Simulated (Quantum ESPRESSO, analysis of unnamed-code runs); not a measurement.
## SiO2 (P3_221):H_O (+1), modes by finite differences (Quantum ESPRESSO)

Aim: the highest vibrational modes at H_O in SiO2 (P3_221), charge +1, from forces under small displacements. Model: a cell of 72 host atoms with 1 O taken out and 1 H put in.

Program: Quantum ESPRESSO 7.5. Level of theory: Quantum ESPRESSO plane-wave DFT, PBE, GBRV 1.5 PBE potentials; relaxation and finite-displacement force constants of a defect supercell. Results are calculated unless marked as measured.

## (1) The structure

The cell holds 72 atoms: 24 Si, 47 O and 1 H. Its edges and angles: a = 10.045 Å, b = 10.045 Å, c = 11.021 Å, α = 90.0°, β = 90.0°, γ = 120.0°. It derives from SiO2. Nearest the centre at fractional (0.293, 0.421, 0.436): H5 at 0.07 Å, Si11 at 1.60 Å, Si21 at 1.60 Å, O17 at 2.62 Å, O25 at 2.66 Å, O27 at 2.67 Å, O7 at 2.67 Å, O4 at 2.68 Å. The cell carries charge +1.

The host's cell was relaxed beforehand at this level; the supercell's shortest repeat is 10.0 Å, and it is sampled at the zone centre.

## (2) Relaxation

Harmonic modes want a structure without forces; the start is slightly displaced and has no symmetry.

Input file pw.in:

```
&CONTROL
  calculation = 'relax'
  prefix = 'pwscf'
  outdir = './tmp'
  pseudo_dir = './pseudo'
  tprnfor = .true.
  disk_io = 'low'
  nstep = 90
  forc_conv_thr = 0.00047
  etot_conv_thr = 0.0001
/
&SYSTEM
  ibrav = 0
  nat = 72
  ntyp = 3
  ecutwfc = 45
  ecutrho = 360
  nbnd = 197
  occupations = 'smearing'
  smearing = 'fd'
  degauss = 0.00073499
  tot_charge = 1
  nosym = .true.
/
&ELECTRONS
  conv_thr = 7d-08
  electron_maxstep = 100
  mixing_beta = 0.5
/
&IONS
  ion_dynamics = 'bfgs'
/
ATOMIC_SPECIES
Si    28.0850 si_pbe_v1.uspp.F.UPF
O     15.9990 o_pbe_v1.2.uspp.F.UPF
H      1.0080 h_pbe_v1.4.uspp.F.UPF
CELL_PARAMETERS angstrom
  10.0453486328    0.0000000000    0.0000000000
  -5.0226743164    8.6995271960    0.0000000000
   0.0000000000    0.0000000000   11.0208862231
ATOMIC_POSITIONS angstrom
Si    -1.1966638371    2.0771957294    1.8327022843
Si     1.3012959912    2.2702289898   -0.0148746983
Si     2.3942667329    0.0201032287    3.6662456616
O     -1.0813596195    3.2442456596    2.9746972926
H      0.8358310531    3.5899541860    4.8039644529
O      0.2545570595    1.7827266596    1.1256653989
O      1.4107663211    1.0935225031    4.3502874507
O      2.7519383033    2.5278620230    0.7083537373
O      3.3416134085    0.6872203444    2.5033477284
Si    -1.2047626829    2.0719870322    7.3489570985
Si     1.1998946864    2.2412175559    5.4370541807
[... 1 atom line left out ...]
O     -1.0725403216    3.2501638768    8.4710330925
[... 1 atom line left out ...]
O      0.2257516742    1.8040319812    6.6633550982
[... 1 atom line left out ...]
O      2.7458426144    2.5768799684    6.2261617792
[... 3 atom lines left out ...]
Si    -0.1027371836    4.3150155297    3.6831738902
[... 3 atom lines left out ...]
O     -1.0790000440    5.4611698633    4.3967687009
[... 1 atom line left out ...]
O      0.8241720530    5.0626408476    2.5346787499
[... 1 atom line left out ...]
Si    -1.1996415528    6.6101016424    5.5102702895
Si    -0.1246262977    4.3672555146    9.1938681985
[... 2 atom lines left out ...]
O     -2.2865730453    6.1578536765    6.6176496851
[... 1 atom line left out ...]
O      0.2465883040    6.9303086676    6.2022520358
O      0.8185658302    5.0428689658    8.0589374350
Si     3.8233459360    2.0696255914    1.8473512965
[... 2 atom lines left out ...]
O      3.9377524732    3.2514790294    2.9722351762
[... 4 atom lines left out ...]
O      8.3639007267    0.6669717845    2.5598363553
Si     3.8476176343    2.0717274728    7.3431487196
Si     6.3349311807    2.2624217668    5.5269219129
[... 5 atom lines left out ...]
O      7.7574603664    2.5347710313    6.2395387467
[... 1 atom line left out ...]
Si     1.3357639518    6.4006677798    1.8336865244
[... 1 atom line left out ...]
Si     4.9043500783    4.3508352257    3.6623440873
O      1.4461064246    7.5785721666    2.9672004393
[... 1 atom line left out ...]
O      2.7478580992    6.1570286811    1.1320227788
O      3.9440046423    5.4550097526    4.3873647151
[... 2 atom lines left out ...]
Si     1.3062012979    6.4017486136    7.3615004127
Si     3.8404887340    6.6247020236    5.5185713692
[... 3 atom lines left out ...]
O      2.7836497944    6.1749201579    6.6257950933
[... 2 atom lines left out ...]
O      5.8189495936    5.0436773919    8.0522080240
K_POINTS gamma
```

The run is started by

```console
$ OMP_NUM_THREADS=1 mpirun -n 4 pw.x -in pw.in > pw.out
```

The log of the run:

```text
[shortened: banners, details of potentials and solvers, and blank lines are left out]
     gamma-point specific algorithms are used
     one sub-group per band group will be used
     scalapack distributed-memory algorithm (size of sub-group:  2*  2 procs)
     bravais-lattice index     =            0
     lattice parameter (alat)  =      18.9830  a.u.
     unit-cell volume          =    6499.4078 (a.u.)^3
     number of atoms/cell      =           72
     number of atomic types    =            3
     number of electrons       =       378.00
     number of Kohn-Sham states=          197
     kinetic-energy cutoff     =      45.0000  Ry
     charge density cutoff     =     360.0000  Ry
     scf convergence threshold =      7.0E-08
     mixing beta               =       0.5000
     number of iterations used =            8  plain     mixing
     energy convergence thresh.=      1.0E-04
     force convergence thresh. =      4.7E-04
     Exchange-correlation=  SLA  PW   PBX  PBC
                           (   1   4   3   4   0   0   0)
     nstep                     =           90
     crystal axes: (cart. coord. in units of alat)
               a(1) = (   1.000000   0.000000   0.000000 )
               a(2) = (  -0.500000   0.866025   0.000000 )
               a(3) = (   0.000000   0.000000   1.097113 )
     PseudoPot. # 1 for Si read from file:
     si_pbe_v1.uspp.F.UPF
     Pseudo is Ultrasoft + core correction, Zval =  4.0
[...]
PseudoPot. # 2 for O  read from file:
     o_pbe_v1.2.uspp.F.UPF
     Pseudo is Ultrasoft + core correction, Zval =  6.0
[...]
PseudoPot. # 3 for H  read from file:
     h_pbe_v1.4.uspp.F.UPF
     Pseudo is Ultrasoft, Zval =  1.0
     atomic species   valence    mass     pseudopotential
     Si                4.00    28.08500     Si( 1.00)
     O                 6.00    15.99900     O ( 1.00)
     H                 1.00     1.00800     H ( 1.00)
     No symmetry found
     site n.     atom                  positions (alat units)
         1        Si     tau(   1) = (  -0.1191262   0.2067818   0.1824429  )
         2        Si     tau(   2) = (   0.1295421   0.2259980  -0.0014808  )
         3        Si     tau(   3) = (   0.2383458   0.0020012   0.3649695  )
         4        O      tau(   4) = (  -0.1076478   0.3229600   0.2961268  )
[...]
number of k points=     1  Fermi-Dirac smearing, width (Ry)=  0.0007
                       cart. coord. in units 2pi/alat
        k(    1) = (   0.0000000   0.0000000   0.0000000), wk =   2.0000000
     Dense  grid:   374742 G-vectors     FFT dimensions: ( 120, 120, 125)
     Smooth grid:   132564 G-vectors     FFT dimensions: (  81,  81,  90)
     Check: negative core charge=   -0.000001
     starting charge     378.9838, renormalised to     378.0000
     Self-consistent Calculation
     iteration #  1     ecut=    45.00 Ry     beta= 0.50
     total energy              =   -1751.02871455 Ry
     estimated scf accuracy    <      20.42696404 Ry
     iteration #  2     ecut=    45.00 Ry     beta= 0.50
     total energy              =   -1757.05612081 Ry
     estimated scf accuracy    <       2.17057435 Ry
     iteration #  3     ecut=    45.00 Ry     beta= 0.50
     total energy              =   -1757.22430427 Ry
     estimated scf accuracy    <       0.23476501 Ry
[...]
[... 211 further cycles ...]
[...]
estimated scf accuracy    <       0.00000012 Ry
     iteration #  4     ecut=    45.00 Ry     beta= 0.50
     total energy              =   -1757.43034599 Ry
     estimated scf accuracy    <       0.00000002 Ry
     iteration #  5     ecut=    45.00 Ry     beta= 0.50
     total energy              =   -1757.43034599 Ry
     estimated scf accuracy    <          1.5E-09 Ry
     iteration #  6     ecut=    45.00 Ry     beta= 0.50
     End of self-consistent calculation
          k = 0.0000 0.0000 0.0000 ( 16568 PWs)   bands (ev):
   -17.3427 -17.1380 -16.9292 -16.8738 -16.8298 -16.7956 -16.7715 -16.7364
   -16.6756 -16.5154 -16.4411 -16.4049 -16.3569 -16.2679 -16.2570 -16.1140
   -15.9517 -15.9312 -15.9231 -15.8787 -15.8132 -15.7680 -15.7549 -15.5731
   -15.5426 -15.5058 -15.4678 -15.2740 -15.2590 -15.2330 -15.2289 -15.2066
[...]
the Fermi energy is     3.1750 ev
!    total energy              =   -1757.43034599 Ry
     estimated scf accuracy    <          1.2E-10 Ry
     smearing contrib. (-TS)   =       0.00000000 Ry
     internal energy E=F+TS    =   -1757.43034599 Ry
     The total energy is F=E-TS. E is the sum of the following terms:
     one-electron contribution =    -902.87618889 Ry
     hartree contribution      =     646.37632185 Ry
     xc contribution           =    -455.57462286 Ry
     ewald contribution        =   -1045.35585609 Ry
     convergence has been achieved in   6 iterations
     Forces acting on atoms (cartesian axes, Ry/au):
     atom    1 type  1   force =    -0.00011722    0.00002965   -0.00000081
     atom    2 type  1   force =    -0.00006134   -0.00020559   -0.00009914
     atom    3 type  1   force =    -0.00001175   -0.00022442    0.00008833
     atom    4 type  2   force =     0.00004667   -0.00014043    0.00002398
[...]
Total force =     0.002398     Total SCF correction =     0.000018
     Energy error            =      9.5E-06 Ry
     Gradient error          =      4.9E-04 Ry/Bohr
     number of scf cycles    =  33
     number of bfgs steps    =  32
     energy             old  =   -1757.4303364882 Ry
     energy             new  =   -1757.4303459933 Ry
     CASE: energy            _new < energy            _old
     new trust radius        =       0.0021073790 bohr
     new conv_thr            =       0.0000000007 Ry
ATOMIC_POSITIONS (angstrom)
Si              -1.1966258989        2.0229355986        1.8185083030
Si               1.3166354577        2.2789165788       -0.0115586538
Si               2.4206878528       -0.0489255432        3.6133967636
O               -1.0323961776        3.1526382772        3.0265593204
[...]
Check: negative core charge=   -0.000001
     Self-consistent Calculation
     iteration #  1     ecut=    45.00 Ry     beta= 0.50
     total energy              =   -1757.43035235 Ry
     estimated scf accuracy    <       0.00000766 Ry
     iteration #  2     ecut=    45.00 Ry     beta= 0.50
     total energy              =   -1757.43035294 Ry
     estimated scf accuracy    <       0.00000086 Ry
     iteration #  3     ecut=    45.00 Ry     beta= 0.50
     total energy              =   -1757.43035308 Ry
     estimated scf accuracy    <       0.00000008 Ry
     iteration #  4     ecut=    45.00 Ry     beta= 0.50
     total energy              =   -1757.43035310 Ry
     estimated scf accuracy    <       0.00000001 Ry
     iteration #  5     ecut=    45.00 Ry     beta= 0.50
     total energy              =   -1757.43035310 Ry
     estimated scf accuracy    <          9.2E-10 Ry
     iteration #  6     ecut=    45.00 Ry     beta= 0.50
     End of self-consistent calculation
          k = 0.0000 0.0000 0.0000 ( 16568 PWs)   bands (ev):
   -17.3432 -17.1386 -16.9296 -16.8743 -16.8300 -16.7954 -16.7714 -16.7364
   -16.6747 -16.5161 -16.4414 -16.4047 -16.3577 -16.2670 -16.2559 -16.1145
   -15.9522 -15.9317 -15.9231 -15.8786 -15.8129 -15.7685 -15.7550 -15.5733
   -15.5426 -15.5056 -15.4683 -15.2748 -15.2591 -15.2330 -15.2292 -15.2063
[...]
the Fermi energy is     3.1749 ev
!    total energy              =   -1757.43035310 Ry
     estimated scf accuracy    <          9.5E-11 Ry
     smearing contrib. (-TS)   =       0.00000000 Ry
     internal energy E=F+TS    =   -1757.43035310 Ry
     The total energy is F=E-TS. E is the sum of the following terms:
     one-electron contribution =    -902.86897218 Ry
     hartree contribution      =     646.37277168 Ry
     xc contribution           =    -455.57421389 Ry
     ewald contribution        =   -1045.35993871 Ry
     convergence has been achieved in   6 iterations
     Forces acting on atoms (cartesian axes, Ry/au):
     atom    1 type  1   force =     0.00006024   -0.00008230   -0.00010662
     atom    2 type  1   force =    -0.00009949   -0.00003357   -0.00017699
     atom    3 type  1   force =     0.00013552   -0.00010930    0.00016325
     atom    4 type  2   force =     0.00004229   -0.00007007    0.00018362
[...]
Total force =     0.002104     Total SCF correction =     0.000016
     Energy error            =      7.1E-06 Ry
     Gradient error          =      4.6E-04 Ry/Bohr
     bfgs converged in  34 scf cycles and  33 bfgs steps
     (criteria: energy <  1.0E-04 Ry, force <  4.7E-04 Ry/Bohr)
     End of BFGS Geometry Optimization
     Final energy             =   -1757.4303531028 Ry
Begin final coordinates
ATOMIC_POSITIONS (angstrom)
Si              -1.1966258989        2.0229355986        1.8185083030
Si               1.3166354577        2.2789165788       -0.0115586538
Si               2.4206878528       -0.0489255432        3.6133967636
O               -1.0323961776        3.1526382772        3.0265593204
[...]
End final coordinates
   JOB DONE.
```

Run time: 37 min. Hardware: 4 MPI ranks of Arm Neoverse N1, shared host; peak memory 2.2 GiB.

Step by step (22 of 34):

```
step  energy less that of the first step (eV)
   0                                   0.0000
   2                                  -1.8285
   3                                  -1.9044
   5                                  -1.9683
   6                                  -1.9798
   8                                  -1.9990
   9                                  -2.0043
  11                                  -2.0124
  13                                  -2.0180
  14                                  -2.0206
  16                                  -2.0249
  17                                  -2.0270
  19                                  -2.0301
  20                                  -2.0312
  22                                  -2.0335
  24                                  -2.0350
  25                                  -2.0356
  27                                  -2.0366
  28                                  -2.0369
  30                                  -2.0374
  31                                  -2.0376
  33                                  -2.0378
```

The atoms that moved most (Å):

```
atom      dx      dy      dz  length
 O25   0.140  -0.141   0.177   0.266
 O15  -0.094   0.088  -0.133   0.185
Si11   0.135  -0.068   0.093   0.177
  H5   0.034  -0.075  -0.130   0.154
 O23  -0.001  -0.129  -0.074   0.149
  O4   0.049  -0.092   0.052   0.116
 O51  -0.080  -0.012  -0.062   0.102
Si21  -0.043   0.031  -0.083   0.099
```

From the first step to the last the energy fell by 2.038 eV, and the largest move was 0.27 Å (O25).

## (3) Displaced atoms

Forces at +u and −u give one row of force constants by a central difference; the threshold is tighter, since small differences of forces are read.

8 atoms, the light atom and those nearest to it (O4, H5, O7, Si11, O15, O17, Si21 and O25) are moved by ±0.015 Å along x, y and z, one at a time: 48 runs. The first:

Input file pw.in:

```
&CONTROL
  calculation = 'scf'
  prefix = 'pwscf'
  outdir = './tmp'
  pseudo_dir = './pseudo'
  tprnfor = .true.
  disk_io = 'low'
/
&SYSTEM
  ibrav = 0
  nat = 72
  ntyp = 3
  ecutwfc = 45
  ecutrho = 360
  nbnd = 197
  occupations = 'smearing'
  smearing = 'fd'
  degauss = 0.00073499
  tot_charge = 1
  nosym = .true.
/
&ELECTRONS
  conv_thr = 1d-09
  electron_maxstep = 100
  mixing_beta = 0.5
  startingpot = 'file'
  startingwfc = 'file'
/
ATOMIC_SPECIES
Si    28.0850 si_pbe_v1.uspp.F.UPF
O     15.9990 o_pbe_v1.2.uspp.F.UPF
H      1.0080 h_pbe_v1.4.uspp.F.UPF
CELL_PARAMETERS angstrom
  10.0453486328    0.0000000000    0.0000000000
  -5.0226743164    8.6995271960    0.0000000000
   0.0000000000    0.0000000000   11.0208862231
ATOMIC_POSITIONS angstrom
Si    -1.1966258989    2.0229355986    1.8185083030
Si     1.3166354577    2.2789165788   -0.0115586538
[... 2 atom lines left out ...]
H      0.8701100376    3.5147010533    4.6741858688
[... 5 atom lines left out ...]
Si     1.3346773673    2.1736363396    5.5303680662
[... 3 atom lines left out ...]
O      0.1315036406    1.8920852390    6.5300391348
[... 1 atom line left out ...]
O      2.6908297077    2.6349399441    6.2434589664
[... 3 atom lines left out ...]
Si    -0.1459485528    4.3457832130    3.6001015021
[... 3 atom lines left out ...]
O     -0.9390379280    5.3200097337    4.5734442053
[... 46 atom lines left out ...]
O      5.8354974455    5.0250524825    8.0430544224
K_POINTS gamma
```

The log of the run:

```text
[shortened: banners, details of potentials and solvers, and blank lines are left out]
[banner, memory and clock lines left out]
     gamma-point specific algorithms are used
     one sub-group per band group will be used
     bravais-lattice index     =            0
     lattice parameter (alat)  =      18.9830  a.u.
     unit-cell volume          =    6499.4078 (a.u.)^3
     number of atoms/cell      =           72
     number of atomic types    =            3
     number of electrons       =       378.00
     number of Kohn-Sham states=          197
     kinetic-energy cutoff     =      45.0000  Ry
     charge density cutoff     =     360.0000  Ry
     scf convergence threshold =      1.0E-09
     mixing beta               =       0.5000
     number of iterations used =            8  plain     mixing
     Exchange-correlation=  SLA  PW   PBX  PBC
                           (   1   4   3   4   0   0   0)
     crystal axes: (cart. coord. in units of alat)
[...]
Check: negative core charge=   -0.000001
     The initial density is read from file :
     ./tmp/pwscf.save/charge-density
     Self-consistent Calculation
     iteration #  1     ecut=    45.00 Ry     beta= 0.50
     total energy              =   -1757.42705324 Ry
     estimated scf accuracy    <       0.02403221 Ry
     iteration #  2     ecut=    45.00 Ry     beta= 0.50
[...]
total energy              =   -1757.43022933 Ry
     estimated scf accuracy    <          8.1E-09 Ry
     iteration #  8     ecut=    45.00 Ry     beta= 0.50
[...]
k = 0.0000 0.0000 0.0000 ( 16568 PWs)   bands (ev):
   -17.3458 -17.1407 -16.9291 -16.8785 -16.8300 -16.7949 -16.7706 -16.7374
[...]
the Fermi energy is     3.1775 ev
!    total energy              =   -1757.43022933 Ry
     estimated scf accuracy    <          9.3E-10 Ry
[...]
convergence has been achieved in   8 iterations
     Forces acting on atoms (cartesian axes, Ry/au):
     atom    1 type  1   force =     0.00170496    0.00025467    0.00028389
[...]
Total force =     0.017482     Total SCF correction =     0.000046
```

Run time: 68 s. Hardware: 4 MPI ranks; peak memory 2.2 GiB; 4.5 min of CPU time.

Force on H5 when it is itself moved (eV/Å):

```
move       Fx       Fy       Fz
  −x   0.0611  -0.0251   0.0317
  +x  -0.0676   0.0405  -0.0364
  −y  -0.0369   0.1102  -0.0511
  +y   0.0287  -0.0906   0.0431
  −z   0.0308  -0.0387   0.0759
  +z  -0.0373   0.0554  -0.0813
```

The 48 runs took 56 min together.

## (4) The modes

The force constants among the moved atoms are symmetrised, corrected on the diagonal by the sum over all atoms, weighted by the masses and diagonalised.

Frequencies (cm⁻¹): 196, 199, 210, 216, 238, 266, 294, 323, 335, 373, 398, 466, 499, 523, 552, 666, 823, 940, 1023, 1084, 1104, 1129, 1135, 1718.

The highest, neighbours within 1.3 cm⁻¹ together:

```
mode (cm⁻¹)  modes  mostly on  share
       1718      1         H5   0.97
       1135      1        O15   0.65
       1129      1        O25   0.57
       1104      1  4 O atoms   0.75
       1084      1  3 O atoms   0.78
       1023      1  5 O atoms   0.88
        940      1         H5   0.92
        823      1         H5   0.92
```

With one mass changed (modes that lie mostly on that atom and can be followed):

```
atom  new mass (u)  mode (cm⁻¹)  with the new mass (cm⁻¹)  old over new
  H5         2.014         1718                      1247         1.377
  H5         2.014          940                       698         1.346
  H5         2.014          823                       602         1.367
```

## (5) Results

```yaml
atoms_displaced: 8
highest_modes: 1718, 1135, 1129, 1104 cm⁻¹
highest_mode_lies_on: H5, share 0.97
```

The highest mode lies at 1718 cm⁻¹, with a share of 0.97 on H5. In the relaxed cell the nearest neighbours of H5 are Si11 at 1.66 Å, Si21 at 1.70 Å and O7 at 2.52 Å. A mass of 2.01 u on H5 moves the 1718 cm⁻¹ mode to 1247 cm⁻¹, a ratio of 1.377 against 1.414 for the atom alone on a fixed wall. The host's spectrum isn't part of this session; modes inside it are discrete here only because the other atoms are held. The runs told in this session's steps took 1.5 h of wall time together, on 4 MPI ranks. Limits: harmonic modes at zero temperature, one cell at the zone centre, and PBE's own bond lengths, which move frequencies by a few per cent; hydrogen in a bridge or a short hydrogen bond is strongly anharmonic, and modes on the outer displaced atoms depend on the cut.

[Logs are printed without paths, hosts, clocks, repeated set-up lines and the standing remarks that a program may print on its own settings, such as how far it seeks lower states.]

[Hosts, paths, dates, database ids (printed as entryN), source tags and the programs' standing remarks are cut or masked in the printed files.]
